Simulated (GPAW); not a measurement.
# A GW run on CdTe (P6_3mc) in GPAW, with inputs changed

Aim: change inputs of a GW run on CdTe (P6_3mc) and see what moves.

Method: LDA and many-body steps on it, plane waves, in GPAW 26.7.0.

Report form: the programs' logs are mostly left out.

## (1) Starting point

The structure is hexagonal, space group P6_3mc (No. 186). The conventional cell has a = 4.633 Å, b = 4.633 Å, c = 7.602 Å, α = 90.00°, β = 90.00°, γ = 120.00°. Nearest to Cd lie 4 Te at 2.84 to 2.85 Å. Nearest to Te lie 4 Cd at 2.84 to 2.85 Å. Farther neighbours and most contacts between anions are not listed.

Structure file:

```xyz
4
Lattice="4.6333 0.0000 0.0000 -2.3166 4.0125 0.0000 0.0000 0.0000 7.6024" Properties=species:S:1:pos:R:3 pbc="T T T"
Cd    0.0000    2.6750    0.0028
Cd    2.3166    1.3375    3.8040
Te    0.0000    2.6750    2.8481
Te    2.3166    1.3375    6.6494
```

The cell and positions are those that the Materials Project relaxed with its own functionals (PBE, PBE+U or r2SCAN), kept fixed. This is not the form that CdTe usually takes at ambient conditions. Spin-orbit coupling is left out unless a step names it.

## (2) Base

This step: GPAW 26.7.0; G0W0 on LDA, plane waves, PAW.

G0W0 replaces the xc potential by the self-energy, built once from these orbitals. Only a window of levels is corrected, while the sums run over the empty bands that the input names.

File run.py:

```python
import json
import numpy as np
from gpaw.mpi import world
from gpaw.response.g0w0 import G0W0

gw = G0W0('full.gpw',
    filename='gw',
    kpts=[0],
    bands=(16, 20),
    ecut=60,
    nbands=149,
    integrate_gamma='WS',
    ppa=True)
gw.calculate()
res = {mode: {k: v for k, v in r.items() if k != 'sigma_eskwn'}
       for mode, r in gw.all_results.items()}

if world.rank == 0:
    with open('result.json', 'w') as f:
        json.dump(res, f, default=lambda x: x.tolist())
```

Command:

```bash
$ mpirun -n 4 gpaw python run.py
```

Elapsed: 23 s, on 4 MPI ranks of Intel Xeon Platinum 8488C (Sapphire Rapids), shared host; peak memory 1.5 GiB.

This step gave:

```
G0W0 gap on the points computed              : 1.306 eV
least direct G0W0 gap on the computed points : 1.306 eV
Z at the valence top                         : 0.7849
Z at the conduction bottom                   : 0.7982
starting gap on the mesh                     : 0.4341 eV
k of the valence top                         : 0, 0, 0
k of the conduction bottom                   : 0, 0, 0
```

The gap on the mesh goes from 0.43 eV to 1.31 eV, a correction of +0.87 eV.

## (3) Fit frequency of the plasmon pole

Changes to run.py since step 2:

```diff
@@ -9,6 +9,7 @@
     bands=(16, 20),
-    ecut=60,
-    nbands=149,
+    ecut=80,
+    nbands=229,
     integrate_gamma='WS',
-    ppa=True)
+    ppa=True,
+    E0=15.0)
 gw.calculate()
```

Command:

```bash
$ mpirun -n 4 gpaw python run.py
```

It took 36 s on 4 MPI ranks; peak memory 1.9 GiB; 2.4 min of CPU time.

This step gave:

```yaml
g0w0_gap_on_the_points_computed: 1.301 eV
least_direct_g0w0_gap_on_the_computed_points: 1.301 eV
z_at_the_valence_top: 0.7704
z_at_the_conduction_bottom: 0.7850
starting_gap_on_the_mesh: 0.4341 eV
k_of_the_valence_top: 0, 0, 0
k_of_the_conduction_bottom: 0, 0, 0
```

Against G0W0 in GPAW (3×3×2 mesh, 149 bands, screening to 60 eV, Godby-Needs plasmon pole), the gap moves by −0.005 eV.

## (4) No empty band in the sums

Changes to run.py since step 3:

```diff
@@ -10,6 +10,5 @@
     ecut=80,
-    nbands=229,
+    nbands=18,
     integrate_gamma='WS',
-    ppa=True,
-    E0=15.0)
+    ppa=True)
 gw.calculate()
```

Command:

```bash
$ mpirun -n 4 gpaw python run.py
```

Elapsed: 10 s, on 4 MPI ranks; peak memory 1.2 GiB; 40 s of CPU time.

The run ended normally, though the input holds a fault or crude settings.

The fault put into this input: no empty band in the sums.

## (5) Side by side

Times are wall times on 4 MPI ranks of Intel Xeon Platinum 8488C (Sapphire Rapids), shared host, good to a factor of about two.

| run | mesh | bands | screening cutoff (eV) | DFT gap (eV) | gap on the mesh (eV) | direct (eV) | time |
| --- | --- | --- | --- | --- | --- | --- | --- |
| base | 3×3×2 | 149 | 60 | 0.434 | 1.306 | 1.306 | 23 s |
| fit frequency of the plasmon pole | 3×3×2 | 229 | 80 | 0.434 | 1.301 | 1.301 | 36 s |

## (6) What came out

- base: 1.306 eV
- fit frequency of the plasmon pole: 1.301 eV
- known limits: not at the basis limit; no spin-orbit coupling; coarse k mesh

In words: Fit frequency of the plasmon pole: −0.005 eV against base (keys changed: ecut_chi, nbands and E0; the shift is their joint effect). Bands and cutoff are finite, so the gap is not at the basis limit. The miss can reach some tenths of an eV and take either sign; the mesh is an error of its own. These stock PAW sets were not made for GW; the filled d or f shell of Te lies in the frozen core, which bears on start and correction. In the G0W0 runs levels were corrected at 1 k point alone, so a gap called «on the mesh» is the least over those, and an edge elsewhere would be missed. The 3×3×2 mesh is coarse for this cell, which bears on the long-range parts of exchange and screening. The many-body steps are scalar-relativistic: spin-orbit coupling is not in them.

[Paths, hosts, dates, memory and timing lines, banners, echoed tables and standing remarks are left out of the program output.]

[Logs are printed without paths, hosts, clocks, repeated set-up lines and the standing remarks that a program may print on its own settings, such as how far it seeks lower states.]

[Runs of the session that timed out or met a known fault of the program may be left out.]

[Hosts, paths, dates, database ids (printed as entryN), source tags and the programs' standing remarks are cut or masked in the printed files.]
